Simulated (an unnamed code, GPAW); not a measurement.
# PbSeS (model structure) sheet: optical absorption, part 2 of 2

A sheet has no bulk dielectric constant, so the results for PbSeS (model structure) are given per area. The structure is a model built here, which may or may not match a known phase. The cell is first relaxed with the unnamed code.

GPAW 26.7.0; DFT, RPBE, plane-wave PAW (GPAW data sets), scalar-relativistic, RPA, optical limit.

So far: The starting structure; Relaxation.

## 3. Ground state

First the ground state: is it a metal or has it a gap?

This step: DFT, RPBE, plane-wave PAW (GPAW data sets), scalar-relativistic, ground state (GPAW 26.7.0).

The cell differs from the one that the last finished run ended in (c 29.976 → 19.035 Å).

File gs.py:

```python
from ase import Atoms
from ase.dft.bandgap import bandgap
from gpaw import GPAW, PW, FermiDirac

atoms = Atoms(['Pb', 'Se', 'S'],
              cell=[[3.986608147783, 0.000000006002, 0.000000000000],
                    [-1.993304079090, 3.452503927913, 0.000000000000],
                    [0.000000000000, 0.000000000000, 19.035220800000]],
              scaled_positions=[[0.333333333333, 0.666666666667, 0.495612080300],
                                [0.000000000000, 0.000000000000, 0.584519686800],
                                [0.666666666667, 0.333333333333, 0.415480313200]],
              pbc=[True, True, False])
atoms.calc = GPAW(mode=PW(400), xc='RPBE', kpts={'size': (7, 7, 1), 'gamma': True},
                  occupations=FermiDirac(0.05), maxiter=150, txt='gs.txt')
print('energy (eV)', atoms.get_potential_energy())
print('Fermi level (eV)', atoms.calc.get_fermi_level())
print('valence electrons', atoms.calc.get_number_of_electrons())
print('gap (eV)', bandgap(atoms.calc, output=None)[0])
print('direct gap (eV)', bandgap(atoms.calc, direct=True, output=None)[0])
atoms.calc.write('gs.gpw')
```

Started as:

```console
$ OMP_NUM_THREADS=1 python gs.py
```

Numbers of over 12 decimals in the logs are rounded to 6 here.

Log:

```text
__  _  _
 | _ |_)|_||  |
 |__||  | ||/\| - 26.7.0

Versions:
  Python: 3.12.14
  ASE:    3.29.0
  Numpy:  2.5.5
  Scipy:  1.18.1
  Libxc:  7.0.0

Input parameters:
  mode=PW(ecut=400.0),
  kpts=MonkhorstPack(size=(7, 7, 1), gamma=True),
  maxiter=150,
  occupations=Occupations(name='fermi-dirac', width=0.05, fixmagmom=False),
  xc=XC(name='RPBE')

Diagonalizing LCAO Hamiltonian
Converting LCAO to pw mode

       Se
         Pb

             S

Atoms  # Å, Bohr magnetons
|   | symbol |         x |        y |         z |    initial magnetic moments |
| 0 |     Pb | -0.000000 | 2.301669 |  9.434085 | ( 0.0000,  0.0000,  0.0000) |
| 1 |     Se |  0.000000 | 0.000000 | 11.126461 | ( 0.0000,  0.0000,  0.0000) |
| 2 |      S |  1.993304 | 1.150835 |  7.908759 | ( 0.0000,  0.0000,  0.0000) |

Unit cell  # Å
| periodic |         x |        y |         z |   lengths |     angles |
|      yes |  3.986608 | 0.000000 |  0.000000 |  3.986608 |  90.000000 |
|      yes | -1.993304 | 3.452504 |  0.000000 |  3.986608 |  90.000000 |
|       no |  0.000000 | 0.000000 | 19.035221 | 19.035221 | 120.000000 |

Number of symmetries: 6
Symmetry operations  # r_c * U_cc + t_c -> r_c
|   | kind |            matrix            |
| 0 |  σ   |  1, 1, 0,  0,-1, 0,  0, 0, 1 |
| 1 |  E   |  1, 0, 0,  0, 1, 0,  0, 0, 1 |
| 2 |  C3  |  0, 1, 0, -1,-1, 0,  0, 0, 1 |
| 3 |  σ   |  0,-1, 0, -1, 0, 0,  0, 0, 1 |
| 4 |  σ   | -1, 0, 0,  1, 1, 0,  0, 0, 1 |
| 5 |  C3  | -1,-1, 0,  1, 0, 0,  0, 0, 1 |

BZ-sampling:
  Number of BZ points: 49
  Number of IBZ points: 8

  Monkhorst-Pack size: [7, 7, 1]
  Monkhorst-Pack shift: [0, 0, 0]

K-points  # in reciprocal-cell coordinates
|   |                                coordinates |     weight |
| 0 | (  0.00000000,   0.00000000,   0.00000000) | 0.02040816 |
| 1 | (  0.14285714,   0.00000000,   0.00000000) | 0.12244898 |
| 2 | (  0.28571429,  -0.14285714,   0.00000000) | 0.12244898 |
| 3 | (  0.28571429,   0.00000000,   0.00000000) | 0.12244898 |
| 4 | (  0.42857143,  -0.14285714,   0.00000000) | 0.24489796 |
| 5 | (  0.42857143,   0.00000000,   0.00000000) | 0.12244898 |
| 6 | (  0.42857143,   0.28571429,   0.00000000) | 0.12244898 |
| 7 | (  0.42857143,   0.42857143,   0.00000000) | 0.12244898 |

Plane wave coefficients: 4815
Cutoff: 400.0 eV

Spin-components: 1 (collinear spins)
Bands:           17
Projectors:      16
Spin-degeneracy: 2
Datatype:        complex128

Parallelization:
  kpt:    1
  domain: 1
  band:   1

Density:
  Valence electrons: 26.0
  Components: 1
  Grid points: [20 20 90]
  Charge: 0.0  # |e|

Potential:
  Grid points: [20 20 90]

species:
  Pb:
    name:    Lead
    id:
    Z:       82.0
    valence: 14
    core:    68
    charge:  0.0  # [|e|]
    compensation charges:
      type: gauss
      rc: 0.38  # [Å]
      lmax: 2
    cutoffs:
      filter: 2.36  # [Å]
      core: 2.43  # [Å]
    projectors
    | kind |    occ | energy [eV] | rcut [Å] |
    |   6s |  2.000 |     -11.900 |    1.259 |
    |   6p |  2.000 |      -3.434 |    1.275 |
    |   5d | 10.000 |     -21.207 |    1.217 |
    |    s |        |      15.312 |    1.259 |
    |    p |        |      23.777 |    1.275 |
    |    d |        |       6.004 |    1.217 |

    Using partial waves for Pb as LCAO basis

  Se:
    name:    Selenium
    id:
    Z:       34.0
    valence: 6
    core:    28
    charge:  0.0  # [|e|]
    compensation charges:
      type: gauss
      rc: 0.27  # [Å]
      lmax: 2
    cutoffs:
      filter: 1.77  # [Å]
      core: 2.67  # [Å]
    projectors
    | kind |    occ | energy [eV] | rcut [Å] |
    |   4s |  2.000 |     -17.221 |    0.847 |
    |   4p |  4.000 |      -6.481 |    1.005 |
    |    s |        |       9.991 |    0.847 |
    |    p |        |      20.730 |    1.005 |
    |    d |        |       0.000 |    0.847 |

    Using partial waves for Se as LCAO basis

  S:
    name:    Sulfur
    id:
    Z:       16.0
    valence: 6
    core:    10
    charge:  0.0  # [|e|]
    compensation charges:
      type: gauss
      rc: 0.24  # [Å]
      lmax: 2
    cutoffs:
      filter: 1.77  # [Å]
      core: 1.66  # [Å]
    projectors
    | kind |    occ | energy [eV] | rcut [Å] |
    |   3s |  2.000 |     -17.247 |    0.974 |
    |   3p |  4.000 |      -6.991 |    0.979 |
    |    s |        |       9.964 |    0.974 |
    |    p |        |      20.220 |    0.979 |
    |    d |        |       0.000 |    0.900 |

    Using partial waves for S as LCAO basis

Reference energy: -644261.315216  # eV

eigensolver:
  PPCG
  Converge bands: occupied
  niter=2

density mixing:
  MSR1-Mixer
  Pratt-step length: 0.05
  Maximum mixing coefficient: 0.75
  Old densities: 10
  SVD Regularization: 0.005
  Good broyden scale: 1.0
  Trust region scale: 1.0
  Backstep threshold: 4.0
  History deletion threshold: 6.0
  Fourier metric: weight=20.0, sigma=0.015

occupation numbers:
  Fermi-Dirac:
    width: 0.0500  # eV

poisson solver:
  ecut: 3200.0  # eV

xc functional:
  name: RPBE with 2 nearest neighbor stencil

convergence criteria:
- Maximum [total energy] change in last 3 cyles: 0.0005 eV / valence electron
- Maximum integral of absolute [dens]ity change: 0.0001 electrons / valence electron
- Maximum integral of absolute [eigenst]ate change: 4e-08 eV^2 / valence electron
maximum number of iterations: 150

SCF iterations
|iter     |      energy | eigst |  dens |
|iter:   1||  -10.741268 | -0.02 |       |
|iter:   2||  -10.642346 | -1.64 | -1.17 |
|iter:   3||  -10.560881 | -1.39 | -1.22 |
|iter:   4||  -10.451571 | -1.33 | -1.38 |
|iter:   5||  -10.369038 | -2.41 | -1.55 |
|iter:   6||  -10.371489 | -3.12 | -2.06 |
|iter:   7||  -10.371422c| -4.35 | -2.88 |
|iter:   8||  -10.371458c| -5.21 | -3.38 |
|iter:   9||  -10.371467c| -5.98 | -3.76 |
|iter:  10||  -10.371469c| -6.52 | -4.13c|
|iter:  11||  -10.371470c| -7.46c| -4.86c|

Converged in 11 steps
Energy contributions relative to reference atoms: (reference = -644261.315216)

Energy contributions:
  Kinetic:          20.551310
  Coulomb:         -20.148698
  Zero:             -0.032089
  External:          0.000000
  Xc:              -10.740941
  Entropy:          -0.002104
  Spinorbit:         0.000000
  ----------------------------
  Free energy:     -10.372522
  Extrapolated:    -10.371470

dipole moment: (-8.952016, -11.760255, 0.038800)  # |e|*Ang

Fermi level: -2.762
Eigenvalues  # (at kpt = [0.000, 0.000, 0.000])
| band index |      eig [eV] | occ [0-2] |
|          0 |       -19.316 |     2.000 |
|        ... |               |           |
|          5 |       -15.857 |     2.000 |
|          6 |       -14.548 |     2.000 |
|          7 |        -9.026 |     2.000 |
|          8 |        -3.856 |     2.000 |
|          9 |        -3.744 |     2.000 |
|         10 |        -3.744 |     2.000 |
|         11 |        -2.959 |     1.962 |
|         12 |        -2.959 |     1.962 |
|         13 |        -2.278 |     0.000 |
|         14 |         0.255 |     0.000 |
|         15 |         1.834 |     0.000 |
|         16 |         1.834 |     0.000 |

Gap: 0.403 eV
Transition (v -> c):
  (s=0, k=0, n=12, [0.00, 0.00, 0.00]) -> (s=0, k=5, n=13, [0.43, 0.00, 0.00])
Direct/indirect transitions are different
Direct gap: 0.662 eV
Transition at: (s=0, k=5, n=12, [0.43, 0.00, 0.00])
vacuum-level: 3.303  # V

--- standard output ---
energy (eV) -10.371470
Fermi level (eV) -2.762213
valence electrons 26.0
gap (eV) 0.403083
direct gap (eV) 0.662433
```

Read-outs, printed or worked out from the files:

```
energy                 : -10.37 eV
Fermi energy           : -2.762 eV
gap on the k-mesh      : 0.4031 eV
direct gap on the mesh : 0.6624 eV
electrons              : 26
```

There is a gap, 0.40 eV on this mesh (points off the mesh can give less), so no carriers' term is needed.

## 4. Bands for the response

At the fixed density, many empty bands are solved on the mesh of the response, since the spectrum sums over them.

This step: DFT, RPBE, plane-wave PAW (GPAW data sets), scalar-relativistic, bands at fixed density (GPAW 26.7.0).

File nscf.py:

```python
from ase.dft.bandgap import bandgap
from gpaw import GPAW, FermiDirac

calc = GPAW('gs.gpw').fixed_density(kpts={'size': (18, 18, 1), 'gamma': True}, nbands=60, convergence={'bands': 54},
                                    occupations=FermiDirac(0.001), txt='nscf.txt')
print('gap (eV)', bandgap(calc, output=None)[0])
print('direct gap (eV)', bandgap(calc, direct=True, output=None)[0])
print('top band over the Fermi level (eV)', min(calc.get_eigenvalues(kpt=k)[53] for k in range(len(calc.get_ibz_k_points()))) - calc.get_fermi_level())
calc.write('full.gpw', mode='all')
```

Started as:

```console
$ OMP_NUM_THREADS=1 python nscf.py
```

Log:

```text
Diagonalizing LCAO Hamiltonian
Converting LCAO to pw mode
convergence criteria:
- Maximum integral of absolute [eigenst]ate change: 4e-08 eV^2 / valence electron
maximum number of iterations: 150

SCF iterations
|iter     |      energy | eigst |  dens |
|iter:   1||             | +3.51 |       |
|iter:   2||             | +2.19 |       |
|iter:   3||             | +1.31 |       |
|iter:   4||             | +0.20 |       |
|iter:   5||             | -0.61 |       |
|iter:   6||             | -1.49 |       |
|iter:   7||             | -2.15 |       |
|iter:   8||             | -2.93 |       |
|iter:   9||             | -3.56 |       |
|iter:  10||             | -4.29 |       |
|iter:  11||             | -4.89 |       |
|iter:  12||             | -5.60 |       |
|iter:  13||             | -6.19 |       |
|iter:  14||             | -6.80 |       |
|iter:  15||             | -7.23 |       |
|iter:  16||             | -7.55c|       |
SCF steps: 16
  __  _  _
 | _ |_)|_||  |
 |__||  | ||/\| - 26.7.0

Versions:
  Python: 3.12.14
  ASE:    3.29.0
  Numpy:  2.5.5
  Scipy:  1.18.1
  Libxc:  7.0.0

Input parameters:
  mode=PW(ecut=400.0),
  convergence={'bands': 54},
  gpts=array([20, 20, 90]),
  kpts=MonkhorstPack(size=(18, 18, 1), gamma=True),
  maxiter=150,
  nbands=60,
  occupations=Occupations(name='fermi-dirac', width=0.001, fixmagmom=False),
  parallel={},
  xc=XC(name='RPBE')

--- standard output ---
gap (eV) 0.329356
direct gap (eV) 0.603300
top band over the Fermi level (eV) 18.383086
```

This step gave:

* gap on the k-mesh: 0.3294 eV
* direct gap on the mesh: 0.6033 eV

## 5. Dielectric function, RPA

Local fields let the induced charge screen the field inside the cell, which as a rule lowers ε, most along directions where the density is uneven.

This step: DFT, RPBE, plane-wave PAW (GPAW data sets), scalar-relativistic, RPA, optical limit (GPAW 26.7.0).

File df.py:

```python
from gpaw.response.df import DielectricFunction

df = DielectricFunction('full.gpw', frequencies={'type': 'nonlinear', 'domega0': 0.03, 'omega2': 8},
                        ecut=50,
                        eta=0.05,
                        nbands=54,
                        truncation='2D',
                        txt='df.txt')
for direction in ['x', 'z']:
    df.get_polarizability(xc='RPA', direction=direction, filename=f'df_{direction}.csv')
```

Started as:

```console
$ OMP_NUM_THREADS=1 python df.py
```

Log:

```text
Using integrator: PointIntegrator
NonLinearFrequencyDescriptor(from 0.000 to 36.497 eV, 422 points)
Nonperiodic BCs:  [False False  True]
Using integrator: PointIntegrator
NonLinearFrequencyDescriptor(from 0.000 to 36.497 eV, 422 points)
Nonperiodic BCs:  [False False  True]

Calculating chi0 body with:
    Ground state adapter containing:
    Number of spins: 1
    Number of kpoints: 324
    Number of irreducible kpoints: 37
    Number of completely occupied states: 13
    Number of partially occupied states: 13

    Linear response parametrization:
    q_c: [0.0, 0.0, 0.0]
    Number of frequency points: 422
    Planewave cutoff: 50.0
    Number of bands: 54
    Number of planewaves: 201
    Broadening (eta): 0.05

Integrating chi0 body.

Symmetries of q_c:
    Direct symmetries (Uq -> q): 6
    Indirect symmetries (TUq -> q): 6
In total 12 allowed symmetries.

37 groups of equivalent kpoints. 88.580247% reduction.

Integral kind: spectral function

Calculating chi0 optical extensions with:
    Ground state adapter containing:
    Number of spins: 1
    Number of kpoints: 324
    Number of irreducible kpoints: 37
    Number of completely occupied states: 13
    Number of partially occupied states: 13

    Linear response parametrization:
    Number of frequency points: 422
    Planewave cutoff: 50.0
    Number of bands: 54
    Number of planewaves: 201
    Broadening (eta): 0.05
Integrating chi0 head and wings.

Symmetries of q_c:
    Direct symmetries (Uq -> q): 6
    Indirect symmetries (TUq -> q): 6
In total 12 allowed symmetries.

37 groups of equivalent kpoints. 88.580247% reduction.

Integral kind: spectral function wings
```

Numbers from this step:

- static polarisability along x: 6.389 Å

Some rows of df_x.csv (energy; Re and Im without local fields; Re and Im with them):

```text
0.000000, 7.226162, -0.000000, 6.389298, -0.000000
0.460735, 8.132466, 0.319392, 7.198781, 0.282313
0.943989, 6.944707, 2.617003, 6.097755, 2.466398
1.451455, 7.416856, 4.186379, 6.401579, 3.772125
1.984998, 6.314170, 3.651006, 4.892844, 3.098618
2.546682, -1.379957, 12.389536, 1.448713, 11.157545
3.138794, 0.974420, 3.219001, 0.875615, 3.048123
3.763875, 2.236349, 4.446527, 1.864005, 3.558988
4.424758, 0.081037, 6.981670, 0.161725, 6.719282
5.124608, -0.723315, 3.844707, -0.862243, 3.545633
5.866977, -0.799463, 4.657181, -0.249569, 3.391437
6.655862, -2.488848, 1.456419, -2.815834, 1.922721
7.495775, -0.789590, 0.882392, -1.106159, 0.680190
8.391833, 0.864422, 1.441325, 0.150506, 0.694324
9.349861, -1.278994, 1.000296, -1.135015, 0.933055
10.376517, -1.000681, 1.008678, -0.817126, 0.829082
11.479449, -0.998950, 0.860736, -0.774424, 0.694390
12.667487, -0.940086, 0.647664, -0.514656, 0.561884
13.950874, -0.857464, 0.409846, -0.461731, 0.548402
15.341572, -0.595171, 0.211596, -0.496020, 0.261273
16.853625, -0.528398, 0.206642, -0.367192, 0.171558
```

The absorbance of the free sheet, E ∥ x has structure finer than the step of the table below, so its rows give means over 0.5 eV, whole bins alone (the curve runs from 0 to 18.3 eV). Peaks (eV: height): 2.51: 15.5, 4.61: 17.4, 5.17: 11.2, 5.92: 12.0, 6.28: 16.7, 8.77: 10.1, 9.22: 9.34.

Sum at mesh points, not converged in k; values under the direct gap are tails of Lorentzian lines. The absorbance of the free sheet, E ∥ x by photon energy; means over each step:

| photon energy (eV) | absorbance of the free sheet, E ∥ x (%) |
| --- | --- |
| 0.5 | 0.352 |
| 1.0 | 1.74 |
| 1.5 | 3.44 |
| 2.0 | 3.75 |
| 2.5 | 11.1 |
| 3.0 | 7.03 |
| 3.5 | 6.63 |
| 4.0 | 9.67 |
| 4.5 | 14.7 |
| 5.0 | 10.1 |
| 5.5 | 7.88 |
| 6.0 | 11.4 |
| 6.5 | 11.2 |
| 7.0 | 4.85 |
| 7.5 | 2.92 |
| 8.0 | 2.70 |
| 8.5 | 5.52 |
| 9.0 | 8.56 |
| 9.5 | 6.24 |
| 10.0 | 4.93 |
| 10.5 | 4.36 |
| 11.0 | 4.71 |
| 11.5 | 4.54 |
| 12.0 | 3.54 |
| 12.5 | 4.06 |
| 13.0 | 4.12 |
| 13.5 | 4.55 |
| 14.0 | 4.41 |
| 14.5 | 3.52 |
| 15.0 | 3.07 |
| 15.5 | 2.65 |
| 16.0 | 2.52 |
| 16.5 | 2.26 |
| 17.0 | 1.96 |
| 17.5 | 2.12 |
| 18.0 | 2.47 |

The Im polarisability per area has structure finer than the step of the table below, so its rows give means over 0.5 eV, whole bins alone (the curve runs from 0 to 18.3 eV). Peaks (eV: height): E ∥ x 1.80: 4.89, 2.51: 11.6, 4.61: 7.27, 6.28: 5.08, 8.77: 2.02; E ∥ z 8.33: 0.316, 13.43: 0.564, 17.07: 1.47.

Sum at mesh points, not converged in k; values under the direct gap are tails of Lorentzian lines. Table of Im polarisability per area by photon energy; means over each step:

| photon energy (eV) | E ∥ x (Å) | E ∥ z (Å) |
| --- | --- | --- |
| 0.5 | 0.880 | 2.1e-4 |
| 1.0 | 2.79 | 7.2e-4 |
| 1.5 | 3.69 | 0.00209 |
| 2.0 | 3.12 | 0.00845 |
| 2.5 | 7.99 | 0.00891 |
| 3.0 | 3.99 | 0.0156 |
| 3.5 | 3.19 | 0.0158 |
| 4.0 | 4.23 | 0.00604 |
| 4.5 | 6.08 | 0.00734 |
| 5.0 | 3.54 | 0.0289 |
| 5.5 | 2.45 | 0.0344 |
| 6.0 | 3.38 | 0.0277 |
| 6.5 | 3.14 | 0.0265 |
| 7.0 | 1.16 | 0.0715 |
| 7.5 | 0.631 | 0.111 |
| 8.0 | 0.546 | 0.151 |
| 8.5 | 1.08 | 0.223 |
| 9.0 | 1.64 | 0.212 |
| 9.5 | 1.10 | 0.203 |
| 10.0 | 0.819 | 0.134 |
| 10.5 | 0.684 | 0.138 |
| 11.0 | 0.707 | 0.148 |
| 11.5 | 0.651 | 0.213 |
| 12.0 | 0.480 | 0.265 |
| 12.5 | 0.532 | 0.289 |
| 13.0 | 0.519 | 0.403 |
| 13.5 | 0.556 | 0.530 |
| 14.0 | 0.518 | 0.376 |
| 14.5 | 0.396 | 0.393 |
| 15.0 | 0.332 | 0.485 |
| 15.5 | 0.276 | 0.691 |
| 16.0 | 0.254 | 0.975 |
| 16.5 | 0.220 | 1.12 |
| 17.0 | 0.185 | 1.27 |
| 17.5 | 0.195 | 0.973 |
| 18.0 | 0.221 | 0.729 |

## 6. Outcome

- static polarisability along x: 6.39 Å

At this level (RPBE, RPA) the PbSeS sheet has a static in-plane polarisability of 6.39 Å and absorbs 4.7 % of green light at normal incidence. On the mesh the gap is 0.33 eV and the least direct gap 0.60 eV, so on this mesh the band edges lie at different points. Excitons and phonon-assisted transitions are missing; RPBE gaps are as a rule too small, which pulls the onset down and the polarisability up, while the missing spin-orbit coupling works the other way with such heavy atoms. Spin-orbit coupling is left out although heavy atoms are present. The curves end at 18 eV, about where the summed bands run out. GPAW gives the polarisability directly, with the Coulomb interaction cut off across the sheet. The sum runs over mesh points 0.10 Å⁻¹ apart with no interpolation, so peaks are partly noise of the mesh; over so small a direct gap single mesh points weigh heavily, so ε∞, n and their changes from run to run can be far off.

[Machine, clock and banner lines and Python warnings are left out of the logs.]

[Logs are printed without paths, hosts, clocks, repeated set-up lines and the standing remarks that a program may print on its own settings, such as how far it seeks lower states.]

[Hosts, paths, dates, database ids (printed as entryN), source tags and the programs' standing remarks are cut or masked in the printed files.]
